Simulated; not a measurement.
# Charge state 0 of V_O in SrO (Fm-3m), part 2 of 2

Aim: the structure, spin and electronic states of V_O in SrO (Fm-3m) with charge 0. The model is a cell of 54 host atoms with 1 O taken out.

Plane-wave PAW DFT, r2SCAN; relaxation and single points of a defect supercell.

So far: The structure; Relaxing the atoms, r2SCAN.

### Step 3. Single point on the relaxed structure

Level of this step: plane-wave PAW DFT, r2SCAN; single point of a neutral defect supercell on the structure relaxed with r2SCAN; PAW set soft_1.

The relaxed structure is kept and the sampling changed to a 2×2×2 shifted mesh. This run also reports how far each state near the gap is spread.

The sampling is now a 2×2×2 shifted mesh.

Contents of q0.point/input.yaml:

```yaml
crystal:
  checkpoint: "../q0.relax.run"
  host: checkpoint
basis:
  ecutwfc: 500
  xc_grid: 2
hamiltonian:
  xc: r2scan
  pseudopotentials: { kind: paw, paw: { folder: soft_1 } }
kpoints:
  mp_grid: { grid: [2, 2, 2], shift: [0.5, 0.5, 0.5] }
scf:
  occupations: { method: fermi_dirac, width: 0.01 }
  max_iter: 60
output:
  forces: true
  eigenvalues: true
  charged_corrections:
    epsilon: 3.86
    static_epsilon: 21.43
    defect_position: [0.666667, 0.666667, 0.333333]
  eigenstates: { localisation: true }
  populations: true
  band_densities: [{ bands: [v1, v1] }, { bands: [c1, c1] }]
  write_density: true
  write_potential: true
  volumetric_format: npy
  elf: true
checkpoint:
  read: "../q0.relax.run"
  write: "../q0.point.run"
  compress: false
  write_wavefunctions: false
  write_every: 100000
```

Command:

```bash
> dft run input.yaml --threads 4 --pin off --max-ram 15073MiB --backend cpu --events-out ev --progress --plain --runs-dir out
```

Numbers of over 12 decimals in the logs are rounded to 6 here.

The log of the run:

```text
[...]
crystal.checkpoint: the structure is that of <dir>, a `relax` run, at its step 5: its result, under r2scan at a charge of 0 e; 53 atoms read, 0 with a starting moment; crystal.structure_sha256 for this input is
[...]
Crystal: 53 atoms, lattice volume = 886.401 Å³
Basis set: ecut = 500 eV, 22419 PW (Γ), exchange–correlation on 160×160×160 points (8 copies of the dense FFT grid, shifted against one another)
Bands: 266, of which v1, the nominal top of the filled ones, is band 213 counted from 1 (212 counted from 0)
Symmetry: 1 space group operations
[...]
k-points: 4 of 8 (time reversal used)
[...]
Stability of the state it starts from, as read at its close in the unpolarized treatment: not read negative (Ritz values of 1 − χ₀K, real part plus size of imaginary part, from 1.0 to 1.6, by its mixing steps under no symmetry)
[...]
SCF iter   7: F=-110857.268392 eV  HF=-110857.268392 eV  |F-HF|=1.11e-9  |Δ(HF+E_count)|=   6.48e-8  Δρ=1.62e-6  dr2=2.41e-8  dr2_τ=2.24e-9  ethr=2.35e-11  ⟨swp⟩=24.0  Hψ=11379  notcnv=0
SCF 1 converged in 7 iterations: F = -110857.268392 eV  dr2 = 2.41e-8
[...]
SCF converged after 7 iterations
Free energy (F): -110857.268392 eV
[...]
Internal energy: -110857.268392 eV  (E = F + TS)
E sigma→0 (E₀):  -110857.268392 eV
Fermi energy:    11.640971 eV
[...]
--- Forces (eV/Å), atoms counted from 1 ---
  atom   1  Sr     0.00778404     0.00873766     0.00041389
  atom   2  O      0.01414869     0.01509088     0.05071006
  [... 24 atoms left out ...]
  atom  27  Sr     0.01536654     0.02478606     0.06493365
  [... 3 atoms left out ...]
  atom  31  Sr     0.01932501     0.06042767     0.01961446
  [... 1 atom left out ...]
  atom  33  Sr    -0.05675868    -0.01866203    -0.02637622
  atom  34  O      0.00486121    -0.02028700    -0.02136164
  [... 1 atom left out ...]
  atom  36  O      0.01521412     0.00210354    -0.01663819
  [... 6 atoms left out ...]
  atom  43  Sr     0.05692648     0.00929134     0.00820298
  [... 1 atom left out ...]
  atom  45  Sr    -0.01376997    -0.05758800    -0.03456900
  atom  46  O     -0.01751530     0.00479366    -0.02071176
  [... 1 atom left out ...]
  atom  48  O      0.00024365     0.01291745    -0.01333211
  atom  49  Sr    -0.01648965    -0.02431074    -0.05107807
  [... 4 atoms left out ...]
  max |Σ_I F_I| component: 3.93e-4 eV/Å
--- Band table (eV) ---
[...]
[... further k-points left out ...]
--- Löwdin populations: 53 sites ---
  site symbol       q [e]
     0     Sr      8.3278
     1      O      7.3841
  [... 24 atoms left out ...]
    26     Sr      8.4774
  [... 3 atoms left out ...]
    30     Sr      8.4774
  [... 1 atom left out ...]
    32     Sr      8.4775
    33      O      7.3891
  [... 1 atom left out ...]
    35      O      7.3889
  [... 6 atoms left out ...]
    42     Sr      8.4774
  [... 1 atom left out ...]
    44     Sr      8.4774
    45      O      7.3891
  [... 1 atom left out ...]
    47      O      7.3888
    48     Sr      8.4774
  [... 4 atoms left out ...]
  spilling = 0.019210 (of n_electrons = 426.000000)
--- Band densities, each state counted as filled ---
  window                                       electrons  max residual (eV)  cut levels
  bands: [v1, v1]                               2.000000             2.1e-9           0
  bands: [c1, c1]                               2.000000             4.1e-4           1
```

Run time: 1.8 min. Hardware: 4 threads of Arm Neoverse V2, shared host; peak memory 5.3 GiB; 6.9 min of CPU time.

In the SCF lines HF is the Harris–Foulkes energy and dr2 the Hartree energy of the density residual, in eV; the loop may stop once dr2 is under the threshold and the program's other checks hold. Hψ counts applications of the Hamiltonian.

Under r2SCAN at a 2×2×2 shifted mesh the largest force component on this structure is 0.06 eV/Å.

From eigenstates.tsv, first k-point; energies on the run's zero. The participation number counts the atoms that a state is spread over, of 53; bands count from 0.

```
spin  band  energy (eV)  occupation  participation  largest share on  share
both   207        7.755        2.00           23.4               O42   0.08
both   208        7.756        2.00           23.4                O4   0.07
both   209        7.761        2.00           24.2               O28   0.06
both   210        7.819        2.00           23.2                O6   0.06
both   211        7.819        2.00           23.2                O6   0.06
both   212       11.273        2.00            8.8              Sr31   0.14
both   213       12.194        0.00           48.7              Sr47   0.03
both   214       12.194        0.00           48.7               Sr9   0.03
both   215       12.210        0.00           48.1               Sr5   0.03
both   216       12.698        0.00           47.8               Sr5   0.03
both   217       12.699        0.00           47.8               Sr5   0.03
```

Under r2SCAN at the first k-point of a 2×2×2 shifted mesh, the highest filled state is spread over 9 of 53 atoms, and the lowest empty one, 0.92 eV above it, is spread over 49 of 53 atoms.

Valence electrons by atom (Löwdin), nearest atoms first, with the excess over far atoms of the same element, which can also hold differences between inequivalent host sites (the log counts sites from 0):

```
atom  distance from the centre (Å)  electrons  excess
Sr27                          2.59      8.477   0.149
Sr31                          2.60      8.477   0.149
Sr33                          2.60      8.478   0.149
Sr43                          2.60      8.477   0.149
Sr45                          2.60      8.477   0.149
Sr49                          2.60      8.477   0.149
 O36                          3.60      7.389   0.006
 O34                          3.60      7.389   0.006
```

Smooth density of the highest filled band in the ac plane at fractional y = 0.667, through the centre, with atoms of O within 0.45 Å of it.

Ten steps, logarithmic in the rise over the least value, from '_' (0.00 Å⁻³) to '@' (0.12 Å⁻³), each cell a mean:
```
::--..______________________________..::--..______________..
__::....______________________________..::..________________
____....________________________________....________________
____________________________________________________________
____________________________________________________________
____________......____________________....__________________
______________..::::__________________::::..________________
..______________..----::____________..----..________________
__________________..++++::__________..==++--________________
____________________..::..__..::::::..__::::________________
__________________________..--========--::__________________
________________________..--++****##****++==::..____________
________________________::==**##%%%%%%%%##**++--..__________
________________________::==**##%%@@@@@@@@%%##**--..________
__..__________..__..::....--++##%%@@@@@@@@@@%%##**--..__::..
----....____....::--++==..::++##%%@@@@@@@@@@@@%%##++--__--++
--::....______....::--==::__--++##%%@@@@@@@@@@@@%%**==::..==
..__________________________..--**##%%@@@@@@@@@@%%##++--____
______________________________..--++##%%%%@@@@%%%%##++--..__
________________________________..--==**####%%####**++--..__
____________________________________..--==++****++++--::____
________________________________________..::--------..______
::__________________________________..==--..__......____--==
==__________________..________________--++--____________--++
```
Columns run along a (10.8 Å), rows up along c (10.8 Å). Atoms in or near the plane, at fractional coordinates: O at (0.00, 0.00), O at (0.00, 0.33), O at (0.00, 0.67), O at (0.33, 0.00), O at (0.33, 0.33), O at (0.33, 0.67), O at (0.67, 0.00), O at (0.67, 0.67).

Smooth density of the lowest empty band in the ac plane at fractional y = 0.667, through the centre, with atoms of O within 0.45 Å of it.

Ten steps, logarithmic in the rise over the least value, from '_' (0.05 × 1e-3 Å⁻³) to '@' (4.20 × 1e-3 Å⁻³), each cell a mean:
```
##**++**##%%%%##**####**++**%%%%%%##**####++++**%%@@%%##**##
**++++**##%%@@%%##****++++**%%@@@@%%##**++++++**%%@@@@@@%%**
##****##%%%%@@@@%%%%########%%@@@@@@@@%%##****##%%@@@@@@@@%%
%%%%%%%%%%%%@@@@%%%%%%%%%%%%%%%%@@@@@@%%%%%%%%%%%%@@@@@@@@%%
%%%%@@@@@@%%%%######%%@@@@@@@@%%%%####%%%%@@@@@@@@%%%%%%%%%%
**##%%@@@@%%##**++****%%@@@@@@@@##********%%@@@@@@%%##******
****##%%@@%%##++++******##@@@@@@##**==++****##%%@@%%##**++++
%%##**##%%%%##****##%%##**##%%%%##****##%%****##%%%%##****##
##**++**%%@@%%##**##%%**++**##%%%%##**####++++**%%%%%%##**##
**++++**%%@@@@@@%%****++++**##%%@@%%##****++++##%%@@@@@@##**
########%%@@@@@@@@%%##****####%%@@@@@@%%##****##%%@@@@@@@@%%
%%%%%%%%%%@@@@@@@@%%%%%%%%%%%%%%%%%%@@%%%%%%%%%%%%@@@@@@@@%%
%%@@@@@@@@%%%%%%%%%%%%%%@@@@%%%%########%%%%@@@@@@%%%%%%%%%%
**##@@@@@@%%##********##%%@@@@%%**++++++**##%%@@@@%%##******
****##%%@@%%##++==++****##%%@@%%##++::::==++##%%%%%%##++==++
%%****##%%%%##**++##%%##**##%%%%##**--____--++##%%%%##**++##
##++++**%%@@%%##**####++++**%%%%%%##++--____==**%%%%%%##**##
**++++**%%@@@@@@##****++++**##%%@@%%##**==----++##%%@@%%##**
########%%@@@@@@@@%%########%%%%@@@@%%%%##******##%%@@@@%%%%
%%%%%%%%%%%%@@@@@@%%%%%%%%%%%%%%%%%%%%%%%%%%%%%%##%%%%@@%%%%
%%@@@@@@@@%%%%%%%%%%%%@@@@@@@@%%%%######%%%%@@@@%%%%########
##%%@@@@@@@@##********##@@@@@@@@##**++**##%%%%@@@@%%##******
****##@@@@%%##**++******##%%@@%%##**++++****##%%@@%%##**++**
%%##**##%%%%##****##%%##**##%%%%##****##%%##**##%%%%##****%%
```
Columns run along a (10.8 Å), rows up along c (10.8 Å). Atoms in or near the plane, at fractional coordinates: O at (0.00, 0.00), O at (0.00, 0.33), O at (0.00, 0.67), O at (0.33, 0.00), O at (0.33, 0.33), O at (0.33, 0.67), O at (0.67, 0.00), O at (0.67, 0.67).

Valence density in the ac plane at fractional y = 0.667, through the centre, with atoms of O within 0.45 Å of it. It is the smooth field of the valence electrons, not physical close to the nuclei.

Ten steps, logarithmic in the rise over the least value, from '_' (0.1 e/Å³) to '@' (6.9 e/Å³), each cell a mean:
```
@@%%**--..____::++%%@@%%**--..____::++%%@@%%**--..____::++%%
****++--..______::==****++--..______::==****++--..______::==
::----::..________..::----::..________..::----::..________..
____..__________________..__________________..______________
______________......______________......______________......
--..________::--====--..________::--====--..________::--====
##++::______::==##%%##++::______::==##%%##++::______::==##%%
@@%%++::____..==##@@@@%%++::____..==##@@@@%%++::____..==##@@
@@%%**--..____::++%%@@%%**--..____::++##@@%%**--..____::++%%
****++--..______::==****++--..______::==****++--..______::==
::----::..________..::----::..________..::----::..________..
____..______________________________________________________
______________......__________________________________......
--..________::--====--..____________....____________..--====
##++::______::==##%%##==::________..........________::==**%%
@@%%++::____..==##@@@@%%++::________..........______..==##@@
@@%%**--..____::++%%@@%%**--..______..........________::++##
****++--..______::==****++--..__________......__________::==
::----::..________..::----::..____________________________..
____..__________________..__________________________________
______________......______________......______________......
--..________::--====--..________::--====--..________..--====
##++::______::==##%%##++::______::==##%%##==::______::==**%%
@@%%++::____..==##@@@@%%++::____..==##@@@@%%++::____..==##@@
```
Columns run along a (10.8 Å), rows up along c (10.8 Å). Atoms in or near the plane, at fractional coordinates: O at (0.00, 0.00), O at (0.00, 0.33), O at (0.00, 0.67), O at (0.33, 0.00), O at (0.33, 0.33), O at (0.33, 0.67), O at (0.67, 0.00), O at (0.67, 0.67).

From the caveats of place-levels on the r2SCAN run of this state at a 2×2×2 shifted mesh, each cut to its opening words:

- charge 0: its alignment with the host at atomic sites is doubtful: the cell is too small to show whether the defect's potential has decayed: take a larger one

### Step 4. Outcome

| Quantity | Value |
| --- | --- |
| charge | 0 |
| total moment | none, the run has no spin polarisation |
| energy gained in the first finished relaxation of this state as set up | 0.66 eV, from the randomly displaced start |
| largest displacement from the ideal sites | 0.06 Å |
| atoms nearest to the centre | Sr 2.59, Sr 2.60, Sr 2.60, Sr 2.60, Sr 2.60, Sr 2.60 Å |
| highest filled state at the first k-point | spread over 9 of 53 atoms |
| lowest empty state at the first k-point | 0.92 eV above it, spread over 49 of 53 atoms |

**Reading.** At charge 0 the cell relaxes by 0.66 eV from its start (a figure that depends in part on that start) in its first finished relaxation; after the last one (r2SCAN) atoms stand up to 0.06 Å from the ideal sites; at the first k-point the highest filled state is spread over 9 of 53 atoms and the lowest empty one lies 0.92 eV above it. place-levels (r2SCAN) holds charge 0 at 0 μB (lowest) and 2 μB (0.57 eV over the lowest), and puts (+1/0) at 3.38 eV and (0/−1) at 3.81 eV (with band filling) above the valence top, with a gap of 3.78 eV. The energy fell by 0.657 eV from the randomly displaced start; against the sites as typed, Sr27 ends farthest off, by 0.06 Å, once the mean shift is taken out. What this leaves open: r2SCAN makes the gap too small and tends to spread out bound carriers.

[Logs are printed without paths, hosts, clocks, repeated set-up lines and the standing remarks that a program may print on its own settings, such as how far it seeks lower states.]

[Hosts, paths, dates, database ids (printed as entryN), source tags and the programs' standing remarks are cut or masked in the printed files.]

[A defect's name tells the site on which it was built; relaxed atoms can leave that site.]

[For some hosts the program warned that the k-mesh of the response run may be too coarse for force constants and the static dielectric constant; such warnings are not shown here.]
